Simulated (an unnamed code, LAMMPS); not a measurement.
**Na+ FSI- in dimethoxyethane and ethylene carbonate and a fluorinated ether (TTE) at 430 K (144 atoms): a single point**

Wanted: forces, charges and levels of Na+ FSI- in dimethoxyethane and ethylene carbonate and a fluorinated ether (TTE) at 430 K (144 atoms).

Main program and level: unnamed code; Kohn-Sham DFT, LDA, PAW (set soft_2), plane waves.

### 1. Set-up

The cell holds 144 atoms: 36 F, 34 C, 22 O, 44 H, 2 N, 4 S and 2 Na. Cell: a = 12.681 Å, b = 12.681 Å, c = 12.681 Å, α = 90.0°, β = 90.0°, γ = 90.0°. 2 dimethoxyethane, 2 ethylene carbonate, 4 a fluorinated ether (TTE), 2 Na+, 2 FSI- placed at random, at 1.38 g/cm³; overlaps pushed apart, then 10 ps at 550 K with Joung-Cheatham ions (J. Phys. Chem. B 112, 9020 (2008)); MMFF94 bonds, angles, torsions, charges and radii (Halgren, J. Comput. Chem. 17, 490 (1996)) in harmonic and 12-6 forms; charges of ions scaled by 0.8. Snapshot after 30 ps at 430 K and fixed volume.

Before any run, some limits are plain. The network of contacts between molecules at the start is that of the classical potential that made the cell, and needn't be the one that DFT or experiment would give. The functional has no dispersion term, which matters for the binding between molecules or layers, where LDA binds through overlap of densities alone. The density was typed from a rule of thumb and may lie off the real one at this temperature. The Brillouin zone is sampled at Γ only, in a cell whose shortest periodic width is 13 Å.

### 2. How the cell was made

A classical potential makes the cell.

This step: classical MD, Joung-Cheatham ions (J. Phys. Chem. B 112, 9020 (2008)); MMFF94 bonds, angles, torsions, charges and radii (Halgren, J. Comput. Chem. 17, 490 (1996)) in harmonic and 12-6 forms; charges of ions scaled by 0.8 (LAMMPS 22 Jul 2025 - Update 4).

File in.lmp:

```
# Na+ FSI- in dimethoxyethane and ethylene carbonate and a fluorinated ether (TTE)
units real
atom_style full
boundary p p p
bond_style harmonic
angle_style harmonic
dihedral_style opls
improper_style harmonic
special_bonds lj 0 0 0.5 coul 0 0 0.75
read_data data.lmp
neigh_modify delay 0 every 1 check yes one 4000
comm_modify cutoff 12.0
timestep 0.5
thermo_style custom step time temp pe press density
thermo_modify norm yes
# push overlapping molecules apart
pair_style soft 2.6
pair_coeff * * 0.0
variable a equal ramp(1,60)
fix ad all adapt 1 pair soft a * * v_a
velocity all create 550 650780 mom yes dist gaussian
fix lim all nve/limit 0.03
fix lan all langevin 550 550 50 650781 zero yes
thermo 1000
run 3000 post no
unfix ad
pair_style lj/cut/coul/long 9.0
pair_modify mix arithmetic tail yes
pair_coeff 1 1 0.0801 2.5590   # F
pair_coeff 2 2 0.0678 3.3680   # C
pair_coeff 3 3 0.0763 3.0430   # O
pair_coeff 4 4 0.0216 2.5400   # H
pair_coeff 5 5 0.0763 2.9870   # O
pair_coeff 6 6 0.0678 3.4070   # C
# [... 22 lines left out ...]
compute msd all msd com yes
thermo 7500
fix md all nvt temp 430 430 100
run 30000 post no
print "== T430: mean square displacement over the hold $(c_msd[4]:%.2f) A^2"
unfix md
uncompute msd
write_dump all custom T430.dump id type xs ys zs modify sort id
```

Launch:

```bash
lmp -in in.lmp -log none -nocite
```

Output:

```text
LAMMPS (22 Jul 2025 - Update 4)
Reading data file ...
  orthogonal box = (0 0 0) to (12.68068 12.68068 12.68068)
  144 atoms
  orthogonal box = (0 0 0) to (12.68068 12.68068 12.68068)
  134 bonds
  236 angles
  224 dihedrals
  2 impropers
   Step          Time           Temp          PotEng         Press         Density
         0   0              550            0.64023809    -1529.2718      1.3770009
      1000   500            576.65375      1.9585134      4176.4707      1.3770009
      2000   1000           554.41072      1.9112096      8776.5711      1.3770009
      3000   1500           508.65401      1.9202073      1529.034       1.3770009
[... 29 lines left out ...]
   Step          Time           Temp          PotEng         Press         Density
[... 4 lines left out ...]
   Step          Time           Temp          PotEng         Press         Density
[... 2 lines left out ...]
     30000   29000          494.2807       1.6524015      7088.8753      1.3770009
     37500   36500          456.58797      1.8209355     -181.35776      1.3770009
     45000   44000          429.59595      1.6129368     -2173.8368      1.3770009
     47000   46000          420.45848      1.6703764     -3045.4599      1.3770009
== T430: mean square displacement over the hold 23.76 A^2
```

The input also reads data.lmp (atoms, bonds and types; not printed here).

### 3. Plane-wave single point

One self-consistent run at the given positions yields energy and forces.

File input.yaml:

```yaml
crystal:
  lattice:
    - [12.68068, 0.0, 0.0]
    - [0.0, 12.68068, 0.0]
    - [0.0, 0.0, 12.68068]
  atoms:
    - { symbol: F, position: [0.17422, 0.68944, 0.89394] }
    - { symbol: C, position: [0.09731, 0.68618, 0.81831] }
    - { symbol: F, position: [0.10509, 0.77655, 0.76823] }
    - { symbol: C, position: [0.98882, 0.66322, 0.85907] }
    - { symbol: F, position: [0.98062, 0.5574, 0.88559] }
    - { symbol: F, position: [0.90815, 0.67903, 0.78194] }
    - { symbol: O, position: [0.96314, 0.73726, 0.94429] }
    - { symbol: C, position: [0.86054, 0.71687, 0.97724] }
    - { symbol: C, position: [0.82899, 0.76357, 0.08187] }
    - { symbol: F, position: [0.73192, 0.72631, 0.11284] }
    - { symbol: F, position: [0.81672, 0.87077, 0.06788] }
    - { symbol: C, position: [0.92235, 0.74634, 0.16096] }
    - { symbol: F, position: [0.89862, 0.79269, 0.26132] }
    - { symbol: F, position: [0.93852, 0.63872, 0.18348] }
    - { symbol: H, position: [0.12349, 0.62622, 0.7621] }
    - { symbol: H, position: [0.80831, 0.73611, 0.91602] }
    - { symbol: H, position: [0.85172, 0.63377, 0.9961] }
    - { symbol: H, position: [0.99742, 0.77724, 0.13286] }
    - { symbol: F, position: [0.42539, 0.70016, 0.44898] }
    - { symbol: C, position: [0.3405, 0.70774, 0.38323] }
    - { symbol: F, position: [0.37762, 0.74684, 0.29108] }
    - { symbol: C, position: [0.25415, 0.77816, 0.42778] }
    - { symbol: F, position: [0.22454, 0.7498, 0.52566] }
    - { symbol: F, position: [0.16227, 0.77425, 0.36494] }
    - { symbol: O, position: [0.28851, 0.8843, 0.43741] }
    - { symbol: C, position: [0.19942, 0.94251, 0.46968] }
    - { symbol: C, position: [0.23645, 0.05353, 0.49117] }
    - { symbol: F, position: [0.15358, 0.11644, 0.52931] }
    - { symbol: F, position: [0.25129, 0.09202, 0.39197] }
    - { symbol: C, position: [0.3392, 0.05329, 0.56563] }
    - { symbol: F, position: [0.37652, 0.15594, 0.58256] }
    - { symbol: F, position: [0.31507, 0.00819, 0.65597] }
    [... 106 atom lines left out ...]
    - { symbol: S, position: [0.61145, 0.98999, 0.36217] }
    - { symbol: O, position: [0.6283, 0.92929, 0.45624] }
    - { symbol: O, position: [0.71258, 0.02376, 0.31146] }
    - { symbol: F, position: [0.57021, 0.10059, 0.40124] }
    - { symbol: Na, position: [0.4155, 0.30242, 0.64302] }
    - { symbol: Na, position: [0.32155, 0.32511, 0.23674] }
kpoints:
  mp_grid: { grid: [1, 1, 1] }
hamiltonian:
  xc: lda
scf:
  occupations: { method: gaussian, width: 0.025 }
output:
  forces: true
  stress: true
  populations: true
  dos:
    method: { smearing: { sigma: 0.15 } }
    de: 0.1
    projected: { site_lists: { C: [C], F: [F], H: [H], "N": ["N"], Na: [Na] } }
  eigenvalues: true
  write_density: true
  write_potential: true
  volumetric_format: npy
```

Launch:

```bash
dft run input.yaml --threads 8 --pin off --max-ram 15872MiB --backend cpu --events-out ev --progress --plain --runs-dir out
```

Output:

```text
Engine: dft, x86_64-unknown-linux-gnu
Pseudopotentials: kind: paw
Pseudopotential: F, paw, valence charge 7, recommended cutoff 420 eV (normal), F.paw
Pseudopotential: C, paw, valence charge 4, recommended cutoff 420 eV (normal), C.paw
Pseudopotential: O, paw, valence charge 6, recommended cutoff 420 eV (normal), O.paw
Pseudopotential: H, paw, valence charge 1, recommended cutoff 420 eV (normal), H.paw
Pseudopotential: N, paw, valence charge 5, recommended cutoff 420 eV (normal), N.paw
Pseudopotential: S, paw, valence charge 6, recommended cutoff 420 eV (normal), S.paw
Pseudopotential: Na, paw, valence charge 9, recommended cutoff 420 eV (normal), Na.paw
[... 3 lines on functional and potentials left out ...]
Crystal: 144 atoms, lattice volume = 2039.049 Å³
Basis set: ecut = 420 eV, 39847 PW (Γ)
Bands: 452, of which v1, the nominal top of the filled ones, is band 308 counted from 1 (307 counted from 0)
Symmetry: 1 space group operations
Space group: P1 (ITA 1), of the structure as read, at distance tolerance 1.3e-4 Å
k-points: 1
[... 21 lines on functional and potentials left out ...]
Initial density: superposition of atomic densities (neutral atoms: chi_scale 0, normalization atom), corrected by the library's trained network
Initial wavefunctions: pseudopotential atomic-orbital guess
Functional: x = slater, c = lda
SCF iter   1: F=—  HF=-56858.024016 eV  |F-HF|=—  |Δ(HF+E_count)|=         —  Δρ=1.03e-2  dr2=1.66e0  ethr=1.77e-3  ⟨swp⟩=7.0  Hψ=2098  notcnv=0  defer=41
preconditioner: auto → Resta (q_TF=auto, 2.235 Å⁻¹)  ε∞=2.4  [insulator: Δε(μ)=4.575 eV  Ē_g=17.122 eV  σ=0.025 eV  W_gap=1.00  n_scr=388 (ndim 8)  ℏωp=20.1 eV  f_vac=0.385  D(μ)=0.00/eV (n_scr^D=0)  ε∞_Penn≈2.4]
SCF iter   2: F=—  HF=-56857.538957 eV  |F-HF|=—  |Δ(HF+E_count)|=   4.85e-1  Δρ=3.91e-3  dr2=2.54e-1  ethr=2.69e-4  ⟨swp⟩=2.0  Hψ=770  notcnv=0  defer=138
SCF iter   3: F=—  HF=-56857.478449 eV  |F-HF|=—  |Δ(HF+E_count)|=   6.05e-2  Δρ=1.74e-3  dr2=7.30e-2  ethr=4.12e-5  ⟨swp⟩=4.0  Hψ=591  notcnv=0  defer=138
SCF iter   4: F=—  HF=-56857.463019 eV  |F-HF|=—  |Δ(HF+E_count)|=   1.54e-2  Δρ=7.15e-4  dr2=1.20e-2  ethr=1.18e-5  ⟨swp⟩=3.0  Hψ=588  notcnv=0  defer=138
SCF iter   5: F=—  HF=-56857.462113 eV  |F-HF|=—  |Δ(HF+E_count)|=   9.06e-4  Δρ=3.67e-4  dr2=3.05e-3  ethr=1.95e-6  ⟨swp⟩=3.0  Hψ=796  notcnv=0  defer=137
SCF iter   6: F=—  HF=-56857.462147 eV  |F-HF|=—  |Δ(HF+E_count)|=   3.49e-5  Δρ=1.23e-4  dr2=4.63e-4  ethr=4.95e-7  ⟨swp⟩=2.0  Hψ=579  notcnv=0  defer=137
SCF iter   7: F=—  HF=-56857.462299 eV  |F-HF|=—  |Δ(HF+E_count)|=   1.51e-4  Δρ=6.36e-5  dr2=9.01e-5  ethr=7.52e-8  ⟨swp⟩=2.0  Hψ=584  notcnv=0  defer=137
SCF iter   8: F=—  HF=-56857.462856 eV  |F-HF|=—  |Δ(HF+E_count)|=   5.57e-4  Δρ=2.34e-5  dr2=1.16e-5  ethr=1.46e-8  ⟨swp⟩=2.0  Hψ=584  notcnv=0  defer=137
SCF iter   9: F=—  HF=-56857.462868 eV  |F-HF|=—  |Δ(HF+E_count)|=   1.24e-5  Δρ=1.12e-5  dr2=2.66e-6  ethr=1.89e-9  ⟨swp⟩=2.0  Hψ=698  notcnv=0  defer=137
SCF iter  10: F=—  HF=-56857.462871 eV  |F-HF|=—  |Δ(HF+E_count)|=   2.21e-6  Δρ=4.66e-6  dr2=4.80e-7  ethr=4.31e-10  ⟨swp⟩=2.0  Hψ=602  notcnv=0  defer=137
SCF iter  11: F=-56857.462871 eV  HF=-56857.462871 eV  |F-HF|=1.56e-7  |Δ(HF+E_count)|=   5.87e-7  Δρ=1.54e-6  dr2=6.29e-8  ethr=1.62e-11  ⟨swp⟩=20.0  Hψ=4058  notcnv=0
SCF 1 converged in 11 iterations: F = -56857.462871 eV  dr2 = 6.29e-8
  greatest PAW one-centre occupation: 0.999 electrons in one spin orbital (limit 2), on the Na atom at site 142 (counted from 0), in its partial waves of l = 0
WARN: The output density's exchange-correlation potential varies sharply where the density is thin. Do not read a vacuum level from v_tot or v_xc, or from such a field of the output density. On a cell that repeats whose density bears no net charge and no dipole along the vacuum's axis use v_es (v_loc + v_h of the components); [...]
SCF converged after 11 iterations
Free energy (F): -56857.462871 eV
Harris-Foulkes:  -56857.462871 eV  (|F-HF|=1.56e-7)
Internal energy: -56857.462871 eV  (E = F + TS)
E sigma→0 (E₀):  -56857.462871 eV
Fermi energy:    1.127172 eV
--- Per-component energies (eV) ---
  E_band       = -6706.468495
  E_kinetic    = 15822.933758
  E_local      = -76201.873616  (includes V_loc(G=0)·N_el)
  E_nonlocal   = 5278.930637
  E_hartree    = 30381.983677
  E_xc         = -6920.573397
  E_vxc        = -8719.167446  (∫ρ·V_xc dr)
  E_paw        = -16130.797771  (= ΣΔE_a)
  E_vpaw       = -3651.323264  (= ΣTr[D̂ρ^β])
  E_aug_tail   = 0.069933  (compensation charges beyond the density's cutoff)
  E_ewald      = -9097.536390
  E_core_change = 9.400298  (= ΣΔE_core)
  E_smearing   = -0.000000  (= −TS)
  E_closure    = 0.000000  (closes the sum)
  Σ components = -56857.462871   (vs F -56857.462871, Δ=0.00e0)
--- Forces (eV/Å), atoms counted from 1 ---
  atom   1  F     -0.98925375    -0.29862667     0.39635138
  atom   2  C      1.98142105    -0.59145543    -0.55510891
  atom   3  F     -0.73887614     1.34558975    -0.39721413
  atom   4  C     -3.05985927     1.16294670     1.72248498
  atom   5  F      0.26714600     2.21535062    -0.18852658
  atom   6  F      2.33688393    -0.44525428     1.36631814
  atom   7  O      1.62692564    -2.28049869    -1.89729900
  atom   8  C     -0.32628434    -1.23583885     1.57641320
  atom   9  C      0.19800992     1.61521380    -0.31197744
  atom  10  F      1.84021792     0.12231782    -0.29096500
  atom  11  F      0.31903331    -0.93928957     0.64263381
  atom  12  C     -1.47834988    -0.87629018     3.12712378
  atom  13  F      0.46404102    -0.90810524    -2.51707703
  atom  14  F     -0.54960855     1.83040467    -0.81259924
[...]
atom 143  Na    -1.11331291     0.38078486     0.41364578
  atom 144  Na    -0.60575073    -0.46449119     0.14322656
  max |Σ_I F_I| component: 2.61e-4 eV/Å
--- Stress (GPa, compression-positive) ---
       -2.643189       0.673699       0.189463
        0.673699      -1.971834       0.008006
        0.189463       0.008006      -1.491067
  P = ⅓ Tr σ = -2.0354 GPa (-20.354 kbar)
--- Band table (eV) ---
  k-point 0: bands = ["-50.5738", "-49.8839", "-27.7159", "-27.6936", [... 436 levels ...], "9.2757", "9.3258", "9.3371", "9.3759", "9.3929", "9.4335", "9.4392", "9.4795", "9.5148", "9.5535", "9.5723", "9.6020"]
--- Löwdin populations: 144 sites ---
  site symbol       q [e]
     0      F      7.2472
     1      C      3.5384
     2      F      7.2137
[...]
143     Na      8.2062
  spilling = 0.012159 (of n_electrons = 616.000000)
```

It took 41 s on 8 threads of AMD EPYC 7R43, shared host; peak memory 2.7 GiB; 4.7 min of CPU time.

The program notes that the exchange-correlation potential is rough where the density is thin.

Read from the output:

* free energy: -56857.4629 eV
* free energy per atom: -394.8435 eV/atom
* SCF cycles: 11
* pressure: -2.035 GPa
* r.m.s. force component: 1.12 eV/Å
* longest force: 5.755 eV/Å
* Fermi energy: 1.127 eV
* gap (highest filled to lowest empty level): 4.518 eV
* spilling of the projection: 0.01216

Neighbours are counted within 1.34 Å (H-C), 1.62 Å (F-C), 1.98 Å (F-S), 2.61 Å (F-Na), 1.85 Å (C-C), 1.73 Å (C-O), 1.88 Å (O-S), 2.83 Å (O-Na), 1.94 Å (S-N).

Length of the force by element and coordination:

```
element  coordination  atoms  mean length of the force (eV/Å)  spread  least  most
      C           all     34                             2.15   0.860  0.273  3.70
      C             3      2                             2.93   0.151   2.78  3.08
      C             4     32                             2.10   0.863  0.273  3.70
      F           all     36                             1.54   0.649  0.453  2.74
      F             1     33                             1.57   0.649  0.453  2.74
      F             2      3                             1.23   0.555  0.634  1.97
      H           all     44                             1.09   0.647  0.125  3.55
      N           all      2                             1.36   0.180   1.18  1.54
     Na           all      2                             1.01   0.235  0.777  1.25
      O           all     22                             1.91   0.846  0.364  3.38
      O             1      7                             1.79   0.942  0.663  3.13
      O             2     11                             2.12   0.824  0.364  3.38
      O             3      4                             1.52   0.468  0.998  2.21
      S           all      4                             4.56    1.04   2.92  5.75
```

Löwdin charges by element and coordination (they lack the spilled electrons, 0.052 e an atom on average):

```
element  coordination  atoms  mean charge (e)  spread   least    most
      C           all     34            0.232   0.374  -0.284   0.735
      C             3      2            0.702  0.0019   0.700   0.704
      C             4     32            0.203   0.366  -0.284   0.735
      F           all     36           -0.252  0.0541  -0.407  -0.190
      F             1     33           -0.251  0.0565  -0.407  -0.190
      F             2      3           -0.256  0.0069  -0.263  -0.246
      H           all     44            0.215  0.0229   0.169   0.265
      N           all      2           -0.832  0.0214  -0.853  -0.811
     Na           all      2            0.779   0.015   0.764   0.794
      O           all     22           -0.469   0.204  -0.757  -0.236
      O             1      7           -0.634   0.157  -0.757  -0.379
      O             2     11           -0.406   0.204  -0.745  -0.236
      O             3      4           -0.354  0.0039  -0.359  -0.349
      S           all      4             2.41   0.033    2.37    2.45
```

Density of states as counts of states in windows of 1 eV (from the Fermi level), total and the larger projections:

```
from (eV)  to (eV)  total   F p   C p  H s
      -10       -9   36.9  14.0  10.3  2.5
       -9       -8   37.3   8.9  10.6  3.7
       -8       -7   52.0  31.3   6.7  2.6
       -7       -6   82.3  54.7   9.2  4.0
       -6       -5   56.2  27.9   7.4  3.8
       -5       -4   37.7   8.4   7.5  3.7
       -4       -3   31.9   3.3   3.1  2.3
       -3       -2   14.0   0.2   1.0  1.7
       -2        2    0.0   0.0   0.0  0.0
        2        3   16.2   1.5   5.1  1.7
        3        4   36.9   3.6  12.5  3.7
        4        5   39.0   2.3   8.0  5.8
```

Between -26 and -10 eV lie 198 more states.

The stored curve holds about 547 of the 616 electrons; the rest, give or take the few that broadening carries across the Fermi level, lie in deeper levels below its range.

Not all projections were asked for or kept, so they needn't add up to the total.

The levels nearest the highest filled one (over half full), pooled over k-points and spins:

```
level less the highest filled one (eV)  occupation
                                -0.670           2
                                -0.528           2
                                -0.447           2
                                -0.333           2
                               -0.0129           2
                                     0           2
                                  4.52           0
                                  4.73           0
                                  4.86           0
                                  5.00           0
                                  5.03           0
                                  5.09           0
```

Valence density in the ac plane at fractional y = 0.317, with atoms of C and F and H and O and N and Na within 0.2 Å of it. It is the smooth field of the valence electrons, not physical close to the nuclei.

Ten steps, logarithmic in the rise over the least value, from '0' (0 e/Å³) to '9' (13 e/Å³), each cell a mean:
```
000000000000000000000000000000000000
000000000000000000110000000000000000
000000000000000001111111000000000000
000000000000000013443211100000000000
011100000000000136875311000000000000
356421011100000136875210000000000001
589742344421001123442100000000000002
477644567641137752111123210000000001
123444566531159973111245421001110000
013454433210025642466555531124531000
135665321100000013798655543234532000
135775422222100002576434555444432100
013454444565310000121113555433332100
001234444566310000000024554211221000
001245433333200000000124542100000000
002477642110000000000012321000000000
001467531013210000000000012332100000
000123210269851000000000024887310000
000000000279961000000000025897410000
000000000035420000000000123453100000
000000000000000000000001355421000000
000000000000000000000003699631000000
000000000000000000000002588520000000
000000000000000000000000233200000000
```
Columns run along a (12.7 Å), rows up along c (12.7 Å). Atoms in or near the plane, at fractional coordinates: C at (0.71, 0.48), C at (0.64, 0.58), F at (0.54, 0.55), H at (0.84, 0.59), F at (0.71, 0.08), F at (0.78, 0.24), O at (0.51, 0.78), N at (0.10, 0.53), F at (0.05, 0.72), Na at (0.42, 0.64), Na at (0.32, 0.24).

(Part 1 of 2 ends here.)

[Logs are printed without paths, hosts, clocks, repeated set-up lines and the standing remarks that a program may print on its own settings, such as how far it seeks lower states.]

[Hosts, paths, dates, database ids (printed as entryN), source tags and the programs' standing remarks are cut or masked in the printed files.]

[The MMFF94 radii named for the starting cell were scaled by 0.96; in molecules described by MMFF94, hydrogen bound to N, O or S took a small fixed 12-6 site in their place.]
